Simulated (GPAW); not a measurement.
# Monolayer ZrHBr: surface electronic structure, part 3 of 4

Aim: the bands that angle-resolved photoemission would see on monolayer ZrHBr, and the vacuum level.

GPAW 26.7.0; DFT, LDA, PAW datasets of GPAW, plane waves, scalar-relativistic.

So far, work function, upper face (eV): step 3 (relaxation) 3.75.

### 4. Layer-resolved bands, DOS and potential

The main run: bands along the zone's path, the DOS and the planar potential.

Contents of run.py:

```python
import json
import numpy as np
from ase import Atoms
from ase.parallel import paropen
from gpaw import GPAW, PW, FermiDirac, Mixer, MixerDif, setup_paths

atoms = Atoms(['Br', 'Zr', 'H', 'H', 'Zr', 'Br'],
              cell=[[3.450975, 0.0, 0.0], [-1.725488, 2.988632, 0.0], [0.0, 0.0, 21.775043]],
              scaled_positions=[[0.666667, 0.333333, 0.649051], [0.333334, 0.666666, 0.564815], [0.666667, 0.333333, 0.527016], [0.333333, 0.666667, 0.472984], [0.666666, 0.333334, 0.435185], [0.333333, 0.666667, 0.350949]],
              pbc=(True, True, True))
params = dict(mode=PW(500),
              xc='LDA',
              kpts={'size': (12, 12, 1), 'gamma': True},
              occupations=FermiDirac(0.05),
              nbands=-8,
              maxiter=200,
              txt='gs.txt',
              mixer=Mixer(0.05, 8, 80))
atoms.calc = calc = GPAW(**params)
atoms.get_potential_energy()
ef = calc.get_fermi_level()
nk, ns = len(calc.get_ibz_k_points()), calc.get_number_of_spins()
out = dict(free=atoms.get_potential_energy(force_consistent=True), ef=ef, nel=calc.get_number_of_electrons(), cell=atoms.cell[:], frac=atoms.get_scaled_positions(wrap=False),
           eig=[[calc.get_eigenvalues(k, s) for k in range(nk)] for s in range(ns)], forces=atoms.get_forces(apply_constraint=False))
out['v'] = calc.get_electrostatic_potential().mean(axis=(0, 1))
out['site_potential'] = calc.get_atomic_electrostatic_potentials()
dos = calc.dos(shift_fermi_level=False)
e = ef + np.arange(-30, 12, 0.05)
out['e'], out['dos'] = e - ef, dos.raw_dos(e, width=0.15)
kpts = [[0.333333, 0.333333, 0.0], [0.316667, 0.316667, 0.0], [0.3, 0.3, 0.0], [0.283333, 0.283333, 0.0], ..., [0.35, 0.3, 0.0]]  # list cut here
bands = calc.fixed_density(kpts=kpts, symmetry='off', txt='bands.txt', convergence={'bands': -2})
out['band_e'] = [[bands.get_eigenvalues(k, s) for k in range(len(kpts))] for s in range(ns)]
bands.write('bands.gpw', mode='all')
with paropen('out.json', 'w') as f:
    json.dump(out, f, default=lambda a: a.tolist())
```

Launch:

```console
$ OMP_NUM_THREADS=1 mpirun -n 4 gpaw python run.py > run.log
```

Numbers of over 12 decimals in the logs are rounded to 6 here.

The log of the run:

```text
__  _  _
 | _ |_)|_||  |
 |__||  | ||/\| - 26.7.0

units:  Angstrom and eV
cores:  4
OpenMP: True

Versions:

Paths:

Git-hashes:

OMP_NUM_THREADS: 1

Environment variables:
  GPAW_CPUPY:          False
  GPAW_DEBUG:          False
  GPAW_MPI_BACKEND:    cgpaw
  GPAW_MPI_OPTIONS:    None
  GPAW_NO_C_EXTENSION: False
  GPAW_NO_GPU_MPI:     False
  GPAW_TRACE:          False
  GPAW_USE_GPUS:       False

Input parameters:
  mode=PW(ecut=500.0),
  kpts=MonkhorstPack(size=(12, 12, 1), gamma=True),
  maxiter=200,
  mixer=Pulay(name='pulay', nmaxold=8, beta=0.05, weight=80, sigma=0.015, g_ss=None),
  nbands=-8,
  occupations=Occupations(name='fermi-dirac', width=0.05, fixmagmom=False),
  xc=XC(name='LDA')

Diagonalizing LCAO Hamiltonian
Converting LCAO to pw mode

           Br

        Zr

        H  H

           Zr

        Br

Atoms  # Å, Bohr magnetons
|   | symbol |         x |        y |         z |    initial magnetic moments |
|---|--------|-----------|----------|-----------|-----------------------------|
| 0 |     Br |  1.725489 | 0.996210 | 14.133113 | ( 0.0000,  0.0000,  0.0000) |
| 1 |     Zr |  0.000003 | 1.992419 | 12.298871 | ( 0.0000,  0.0000,  0.0000) |
| 2 |      H |  1.725489 | 0.996210 | 11.475796 | ( 0.0000,  0.0000,  0.0000) |
| 3 |      H | -0.000002 | 1.992422 | 10.299247 | ( 0.0000,  0.0000,  0.0000) |
| 4 |     Zr |  1.725484 | 0.996213 |  9.476172 | ( 0.0000,  0.0000,  0.0000) |
| 5 |     Br | -0.000002 | 1.992422 |  7.641930 | ( 0.0000,  0.0000,  0.0000) |

Unit cell  # Å
| periodic |         x |        y |         z |   lengths |     angles |
|----------|-----------|----------|-----------|-----------|------------|
|      yes |  3.450975 | 0.000000 |  0.000000 |  3.450975 |  90.000000 |
|      yes | -1.725488 | 2.988632 |  0.000000 |  3.450975 |  90.000000 |
|      yes |  0.000000 | 0.000000 | 21.775043 | 21.775043 | 120.000007 |

Number of symmetries: 2
Symmetry operations  # r_c * U_cc + t_c -> r_c
|   | kind |            matrix            |
|---|------|------------------------------|
| 0 |  E   |  1, 0, 0,  0, 1, 0,  0, 0, 1 |
| 1 |  i   | -1, 0, 0,  0,-1, 0,  0, 0,-1 |

BZ-sampling:
  Number of BZ points: 144
  Number of IBZ points: 74

  Monkhorst-Pack size: [12, 12, 1]
  Monkhorst-Pack shift: [0.041667, 0.041667, 0.0]

K-points  # in reciprocal-cell coordinates
|     |                                coordinates |     weight |
|-----|--------------------------------------------|------------|
|   0 | ( -0.00000000,  -0.00000000,   0.00000000) | 0.00694444 |
|   1 | ( -0.00000000,   0.08333333,   0.00000000) | 0.01388889 |
|   2 | ( -0.00000000,   0.16666667,   0.00000000) | 0.01388889 |
|   3 | ( -0.00000000,   0.25000000,   0.00000000) | 0.01388889 |
|   4 | ( -0.00000000,   0.33333333,   0.00000000) | 0.01388889 |
|   5 | ( -0.00000000,   0.41666667,   0.00000000) | 0.01388889 |
|   6 | ( -0.00000000,   0.50000000,   0.00000000) | 0.00694444 |
|   7 | (  0.08333333,  -0.41666667,   0.00000000) | 0.01388889 |
|   8 | (  0.08333333,  -0.33333333,   0.00000000) | 0.01388889 |
|   9 | (  0.08333333,  -0.25000000,   0.00000000) | 0.01388889 |
| ... |                                            |            |
|  73 | (  0.50000000,   0.50000000,   0.00000000) | 0.00694444 |

Plane wave coefficients: 5721
Cutoff: 500.0 eV

Spin-components: 1 (collinear spins)
Bands:           28
Projectors:      28
Spin-degeneracy: 2
Datatype:        complex128

  Storage: CPU
  Wave functions: 188_800_640 bytes (47_200_160 per core)
  Projectors: 195_543_520 bytes (48_885_880 per core)

Parallelization:
  kpt:    4
  domain: 1
  band:   1

Density:
  Valence electrons: 40.0
  Components: 1
  Grid points: [ 18  18 120]
  Charge: 0.0  # |e|

Potential:
  Grid points: [ 18  18 120]

species:
  Br:
    name:    Bromine
    Z:       35.0
    valence: 7
    core:    28
    charge:  0.0  # [|e|]
    file:    Br.LDA.gz
    compensation charges:
      type: gauss
      rc: 0.35  # [Å]
      lmax: 2
    cutoffs:
      filter: 1.98  # [Å]
      core: 2.38  # [Å]
    projectors
    | kind |    occ | energy [eV] | rcut [Å] |
    |------|--------|-------------|----------|
    |   4s |  2.000 |     -20.306 |    1.111 |
    |   4p |  5.000 |      -8.003 |    1.111 |
    |    s |        |       6.906 |    1.111 |
    |    p |        |      19.208 |    1.111 |
    |    d |        |       0.000 |    1.111 |

    Using partial waves for Br as LCAO basis

  Zr:
    name:    Zirconium
    Z:       40.0
    valence: 12
    core:    28
    charge:  0.0  # [|e|]
    file:    Zr.LDA.gz
    compensation charges:
      type: gauss
      rc: 0.40  # [Å]
      lmax: 2
    cutoffs:
      filter: 2.39  # [Å]
      core: 1.59  # [Å]
    projectors
    | kind |    occ | energy [eV] | rcut [Å] |
    |------|--------|-------------|----------|
    |   4s |  2.000 |     -54.491 |    1.323 |
    |   5s |  2.000 |      -4.587 |    1.323 |
    |   4p |  6.000 |     -32.510 |    1.334 |
    |   5p |  0.000 |      -1.548 |    1.334 |
    |   4d |  2.000 |      -3.736 |    1.244 |
    |    d |        |      23.475 |    1.244 |

    Using partial waves for Zr as LCAO basis

  H:
    name:    Hydrogen
    Z:       1.0
    valence: 1
    core:    0
    charge:  0.0  # [|e|]
    file:    H.LDA.gz
    compensation charges:
      type: gauss
      rc: 0.15  # [Å]
      lmax: 2
    cutoffs:
      filter: 0.85  # [Å]
      core: 0.53  # [Å]
    projectors
    | kind |    occ | energy [eV] | rcut [Å] |
    |------|--------|-------------|----------|
    |   1s |  1.000 |      -6.353 |    0.476 |
    |    s |        |      20.858 |    0.476 |
    |    p |        |       0.000 |    0.476 |

    Using partial waves for H as LCAO basis

Reference energy: -337222.472084  # eV

eigensolver:
  PPCG
  Converge bands: occupied
  niter=2

density mixing:
  Pulay-Mixer
  Linear mixing parameters: 0.05
  Old densities: 8
  Fourier metric: weight=80, sigma=0.015

occupation numbers:
  Fermi-Dirac:
    width: 0.0500  # eV

poisson solver:
  ecut: 4000.0  # eV

xc functional:
  name: None

Initialization done in: 4.343 s

convergence criteria:
- Maximum [total energy] change in last 3 cyles: 0.0005 eV / valence electron
- Maximum integral of absolute [dens]ity change: 0.0001 electrons / valence electron
- Maximum integral of absolute [eigenst]ate change: 4e-08 eV^2 / valence electron
maximum number of iterations: 200

SCF iterations
|iter     |     time |      energy | eigst |  dens |
|---------|----------|-------------|-------|-------|
|iter:   1|       0s |  -35.189130 | +0.16 |       |
|iter:   2|       4s |  -34.414092 | -1.32 | -1.17 |
|iter:   3|       7s |  -33.550368 | -1.26 | -1.24 |
|iter:   4|      10s |  -33.304386 | -1.49 | -1.39 |
|iter:   5|      14s |  -33.199092 | -1.71 | -1.57 |
|iter:   6|      17s |  -33.205183 | -2.45 | -1.87 |
|iter:   7|      21s |  -33.190063c| -2.51 | -1.98 |
|iter:   8|      24s |  -33.189513c| -3.41 | -2.38 |
|iter:   9|      28s |  -33.189392c| -4.20 | -2.62 |
|iter:  10|      31s |  -33.189306c| -4.72 | -2.93 |
|iter:  11|      35s |  -33.189236c| -4.95 | -3.40 |
|iter:  12|      38s |  -33.189237c| -6.65 | -3.73 |
|iter:  13|      42s |  -33.189236c| -7.08 | -4.22c|
|iter:  14|      43s |  -33.189236c| -7.62c| -4.50c|

Converged in 14 steps
SCF loop duration: 46.587 s (3.328 s/step)
Energy contributions relative to reference atoms: (reference = -337222.472084)

Energy contributions:
  Kinetic:          23.721471
  Coulomb:         -25.492817
  Zero:              0.604412
  External:          0.000000
  Xc:              -32.013391
  Entropy:          -0.017821
  Spinorbit:         0.000000
  ----------------------------
  Free energy:     -33.198146
  Extrapolated:    -33.189236

dipole moment: (-0.000002, -0.000004, -0.000028)  # |e|*Ang

Fermi level: 1.308
Eigenvalues  # (at kpt = [-0.000, -0.000, 0.000])
| band index |      eig [eV] | occ [0-2] |
|------------|---------------|-----------|
|          0 |       -48.158 |     2.000 |
|        ... |               |           |
|         11 |        -5.805 |     2.000 |
|         12 |        -3.714 |     2.000 |
|         13 |        -2.742 |     2.000 |
|         14 |        -2.309 |     2.000 |
|         15 |        -2.309 |     2.000 |
|         16 |        -2.262 |     2.000 |
|         17 |        -2.262 |     2.000 |
|         18 |         0.482 |     2.000 |
|         19 |         1.323 |     0.849 |
|         20 |         1.323 |     0.849 |
|         21 |         1.808 |     0.000 |
|         22 |         1.808 |     0.000 |
|         23 |         3.392 |     0.000 |
|         24 |         3.392 |     0.000 |
|         25 |         3.516 |     0.000 |
|         26 |         3.516 |     0.000 |
|         27 |         3.882 |     0.000 |

No gap
No difference between direct/indirect transitions

Forces  # eV/Ang
|        x |        y |        z |
|----------|----------|----------|
|  0.00001 | -0.00000 |  0.00324 |  # Br   0
| -0.00001 |  0.00001 | -0.00043 |  # Zr   1
| -0.00000 |  0.00000 |  0.02202 |  # H    2
|  0.00000 | -0.00000 | -0.02202 |  # H    3
|  0.00001 | -0.00001 |  0.00043 |  # Zr   4
| -0.00001 |  0.00000 | -0.00324 |  # Br   5

Force computation time: 0.342  # s

timing:  # [seconds]
  Total:  89.395  # ━━━━━━━━━━━━━━━━━━━━━━━━━━━━━━━━━━━━━━━━━━━━━━━━━━━━━━━━━
  Init:    3.964  # ━━╸
  SCF:    46.587  # ━━━━━━━━━━━━━━━━━━━━━━━━━━━━━╸
  Forces:  0.342  #

Max RSS: 387.281  # MiB
```

Run time: 91 s. Hardware: 4 MPI ranks of Intel Xeon Platinum 8488C (Sapphire Rapids), shared host.

This step gave:

```
Fermi energy              : 1.308 eV
work function, upper face : 3.752 eV
work function, lower face : 3.752 eV
DOS at the Fermi level    : 2.093 states/eV/cell
```

A(k,E), total over k along the path and E. Zero: Fermi level.

Values in eV⁻¹, 12 rows by 16 columns, each cell a mean:
```
2.5 1.9 1.2 1.5 2.9 3.3 3.0 3.2 3.1 3.1 2.6 1.9 1.2 1.1 1.5 2.6
0.3 0.6 1.2 2.0 2.1 1.0 0.4 0.6 1.2 1.5 1.8 1.1 1.2 0.9 0.2 0.3
2.0 1.9 1.2 1.2 1.4 3.0 4.1 3.7 2.3 1.7 0.4 0.1 0.1 0.5 1.7 2.1
0.1 0.3 1.2 1.3 1.7 1.8 1.3 1.5 2.0 1.3 1.2 1.1 1.0 1.1 0.5 0.1
1.0 1.0 1.2 1.1 0.7 0.1 0.1 0.1 0.3 1.2 1.2 1.1 1.2 1.2 1.0 1.0
0.3 0.2 0.1 0.1 0.1 0.1 0.1 0.1 0.1 0.1 0.1 0.1 0.1 0.1 0.2 0.3
0.0 0.0 0.0 0.1 0.1 0.4 1.2 0.7 0.2 0.1 0.1 0.1 0.1 0.0 0.0 0.0
0.1 0.1 0.6 2.3 3.4 5.0 4.7 5.0 4.3 3.1 2.4 2.0 1.6 0.3 0.1 0.1
2.2 2.4 3.5 2.3 2.4 1.3 1.1 1.2 1.9 1.8 2.3 2.5 2.9 4.3 3.1 2.2
2.5 3.1 2.0 2.2 1.2 0.2 0.1 0.1 0.7 1.9 1.1 0.6 0.4 0.5 1.9 2.4
4.2 3.3 2.4 1.4 1.2 0.4 0.1 0.2 0.9 1.2 2.4 2.7 2.2 2.4 3.1 4.3
0.1 0.4 1.1 1.1 0.2 0.8 1.1 1.0 0.3 0.7 1.2 1.5 2.0 1.9 1.2 0.2
```
Columns: k along the path (Å⁻¹) from 0 to 2.87; rows upwards: E (eV) from -7.7 to 2.24.

A(k,E), top over k along the path and E. Zero: Fermi level.

Ten even steps from '0' (0.0 eV⁻¹) to '9' (2.8 eV⁻¹), each cell a mean:
```
532210244566666543232322222346
012112101100000123422100000000
000122331000000022020000000000
211000013333232212311111111112
232122100123433432000000000132
001210012332122100000000001100
000012222222222222111111220000
000000012100000012111100000000
000111100000000000111111111000
000000000000000000000000000000
000000000000000000000000000000
000000000000000000000000000000
000000000137973100000000000000
000000156799689866510000000000
000135634730002642367666620000
444443334101110043233333476444
002543123221112232000111126400
565212540000000003410000000365
543245200000000000253344444455
666532222100000022235310001356
001110000122222200000133333210
000000100000000000111122220000
```
Columns: k along the path (Å⁻¹) from 0 to 2.87; rows upwards: E (eV) from -7.7 to 2.24.

A(k,E), middle over k along the path and E. Zero: Fermi level.

Values in eV⁻¹, 12 rows by 16 columns, each cell a mean:
```
0.78 0.62 0.47 0.48 0.85 1.01 1.01 1.03 0.94 0.92 0.78 0.54 0.33 0.32 0.44 0.81
0.08 0.18 0.40 0.77 0.74 0.30 0.11 0.18 0.38 0.46 0.75 0.66 0.70 0.46 0.07 0.08
0.54 0.59 0.47 0.44 0.56 1.10 1.51 1.38 0.91 0.80 0.21 0.06 0.05 0.21 0.55 0.55
0.02 0.09 0.35 0.38 0.60 0.62 0.39 0.50 0.71 0.37 0.32 0.28 0.27 0.29 0.13 0.02
0.72 0.64 0.63 0.51 0.28 0.04 0.03 0.03 0.09 0.48 0.55 0.53 0.57 0.63 0.63 0.72
0.18 0.10 0.05 0.02 0.01 0.01 0.01 0.01 0.01 0.02 0.03 0.04 0.05 0.05 0.09 0.18
0.01 0.01 0.01 0.01 0.02 0.02 0.04 0.03 0.02 0.01 0.01 0.01 0.01 0.01 0.01 0.01
0.03 0.03 0.10 0.27 0.50 0.55 0.56 0.54 0.56 0.43 0.12 0.08 0.06 0.03 0.03 0.03
0.65 0.67 0.70 0.51 0.28 0.25 0.26 0.27 0.23 0.39 0.74 0.77 0.76 0.77 0.72 0.66
0.31 0.41 0.29 0.11 0.13 0.04 0.02 0.03 0.10 0.11 0.13 0.16 0.14 0.15 0.20 0.28
0.93 0.72 0.31 0.30 0.31 0.11 0.03 0.04 0.23 0.30 0.37 0.57 0.74 0.76 0.80 0.96
0.03 0.18 0.61 0.69 0.12 0.20 0.28 0.27 0.09 0.43 0.68 0.44 0.32 0.32 0.29 0.04
```
Columns: k along the path (Å⁻¹) from 0 to 2.87; rows upwards: E (eV) from -7.7 to 2.24.

Peaks of A(k,E) at the labelled points: for each region the eleven nearest the zero at most, each over 6 % of that point's highest, and the highest may be left out; weight and spread sum the levels within three half widths or 0.3 eV, so near peaks share levels. Peaks of the spectral function, the first 40 of 71 rows:

| point | weight on | E (eV) | A (1/eV) | weight near the peak | rms spread of levels (eV) |
| --- | --- | --- | --- | --- | --- |
| K | total | -6.5 | 13.93 | 4 | 0.075 |
| K | total | -6.38 | 11.78 | 4 | 0.075 |
| K | total | -5.78 | 12.55 | 2 | 0 |
| K | total | -4.82 | 12.74 | 2 | 0 |
| K | total | -1.86 | 6.285 | 1 | 0 |
| K | total | 0.32 | 6.558 | 2 | 0.121 |
| K | total | 0.56 | 6.612 | 2 | 0.121 |
| K | total | 2.16 | 19 | 3 | 0.004 |
| K | top | -6.5 | 4.46 | 1.572 | 0.073 |
| K | top | -6.38 | 5.435 | 1.572 | 0.073 |
| K | top | -5.78 | 5.414 | 0.864 | 0 |
| K | top | -4.82 | 4.458 | 0.7 | 0 |
| K | top | -1.86 | 0.875 | 0.139 | 0 |
| K | top | 0.32 | 2.448 | 0.741 | 0.121 |
| K | top | 0.56 | 2.428 | 0.741 | 0.121 |
| K | top | 2.16 | 6.547 | 1.034 | 0.004 |
| K | middle | -6.52 | 5.043 | 0.856 | 0.031 |
| K | middle | -5.78 | 1.724 | 0.273 | 0 |
| K | middle | -4.82 | 3.82 | 0.601 | 0 |
| K | middle | -1.86 | 4.535 | 0.723 | 0 |
| K | middle | 0.32 | 1.662 | 0.518 | 0.121 |
| K | middle | 0.56 | 1.756 | 0.518 | 0.121 |
| K | middle | 2.16 | 5.91 | 0.933 | 0.004 |
| Γ | total | -7.12 | 6.252 | 1 | 0 |
| Γ | total | -5.02 | 6.408 | 1 | 0 |
| Γ | total | -4.06 | 6.463 | 1 | 0 |
| Γ | total | -3.6 | 20.89 | 4 | 0.023 |
| Γ | total | -0.82 | 6.361 | 1 | 0 |
| Γ | total | 0.02 | 12.79 | 2 | 0 |
| Γ | total | 0.5 | 12.9 | 2 | 0 |
| Γ | total | 2.08 | 13.51 | 3 | 0.058 |
| Γ | total | 2.2 | 8.241 | 3 | 0.058 |
| Γ | top | -7.12 | 2.303 | 0.368 | 0 |
| Γ | top | -5.02 | 2.394 | 0.373 | 0 |
| Γ | top | -4.06 | 2.038 | 0.307 | 0 |
| Γ | top | -3.6 | 10.13 | 1.945 | 0.023 |
| Γ | top | -0.82 | 2.234 | 0.352 | 0 |
| Γ | top | 0.02 | 3.708 | 0.578 | 0 |
| Γ | top | 0.5 | 4.453 | 0.692 | 0 |
| Γ | top | 2.08 | 4.468 | 0.979 | 0.058 |

From the Fermi level. Planar mean, electrostatic potential against z:

```
z (Å)  planar mean, electrostatic potential (eV)
  0.0                                       3.75
  0.5                                       3.75
  1.0                                       3.75
  1.5                                       3.75
  2.0                                       3.75
  2.5                                       3.75
  3.0                                       3.75
  3.5                                       3.75
  4.0                                       3.75
  4.5                                       3.75
  5.0                                       3.74
  5.5                                       3.69
  6.0                                       3.46
  6.5                                       2.33
  7.0                                      -2.95
  7.5                                      -15.4
  8.0                                      -11.1
  8.5                                      -4.42
  9.0                                      -11.2
  9.5                                      -19.5
 10.0                                      -10.3
 10.5                                      -2.30
 11.0                                     0.0780
 11.5                                      -5.68
 12.0                                      -15.5
 12.5                                      -17.6
 13.0                                      -6.70
 13.5                                      -5.70
 14.0                                      -15.9
 14.5                                      -9.80
 15.0                                      0.352
 15.5                                       3.06
 16.0                                       3.61
 16.5                                       3.72
 17.0                                       3.74
 17.5                                       3.75
 18.0                                       3.75
 18.5                                       3.75
 19.0                                       3.75
 19.5                                       3.75
 20.0                                       3.75
 20.5                                       3.75
 21.0                                       3.75
 21.5                                       3.75
```

The DOS has structure finer than the step of the table below, so its rows give means over 0.5 eV, whole bins alone (the curve runs from -18.8 to 1.9 eV). Peaks (eV: height): -16.80: 7.53, -6.40: 6.06, -4.70: 6.93, -1.70: 4.17, -0.80: 3.93, 0.50: 4.14, 1.80: 4.31.

The DOS by E, zero at the Fermi level; means over each step:

E (eV), DOS (states/eV/cell) and a bar:
```
    -18.5       0.00 
    -18.0       0.00 
    -17.5       1.27 ######
    -17.0       5.03 #########################
    -16.5       1.70 ########
    -16.0       0.00 
    -15.5       0.00 
    -15.0       0.00 
    -14.5       0.00 
    -14.0       0.00 
    -13.5       0.00 
    -13.0       0.00 
    -12.5       0.00 
    -12.0       0.00 
    -11.5       0.00 
    -11.0       0.00 
    -10.5       0.00 
    -10.0       0.00 
     -9.5       0.00 
     -9.0       0.00 
     -8.5       0.19 #
     -8.0       0.63 ###
     -7.5       1.90 #########
     -7.0       2.58 #############
     -6.5       4.76 #######################
     -6.0       3.96 ###################
     -5.5       2.38 ############
     -5.0       5.30 ##########################
     -4.5       6.12 ##############################
     -4.0       3.43 #################
     -3.5       0.75 ####
     -3.0       0.00 
     -2.5       0.00 
     -2.0       1.07 #####
     -1.5       2.12 ##########
     -1.0       1.98 ##########
     -0.5       2.15 ###########
      0.0       1.80 #########
      0.5       3.49 #################
      1.0       2.00 ##########
      1.5       2.34 ###########
```

Electrostatic potential energy averaged over the atom's compensation charge by atom:

```csv
atom,electrostatic potential energy averaged over the atom's compensation charge (eV)
Br1,-116
Zr2,-98
H3,-44
H4,-44
Zr5,-98
Br6,-116
```

(Part 3 of 4 ends here.)

[Logs are printed without paths, hosts, clocks, repeated set-up lines and the standing remarks that a program may print on its own settings, such as how far it seeks lower states.]

[Hosts, paths, dates, database ids (printed as entryN), source tags and the programs' standing remarks are cut or masked in the printed files.]

[Maps of the electrostatic potential energy from the unnamed code leave out the sawtooth potential of an applied field or a dipole correction, so their vacuum need not be flat; work functions include it.]
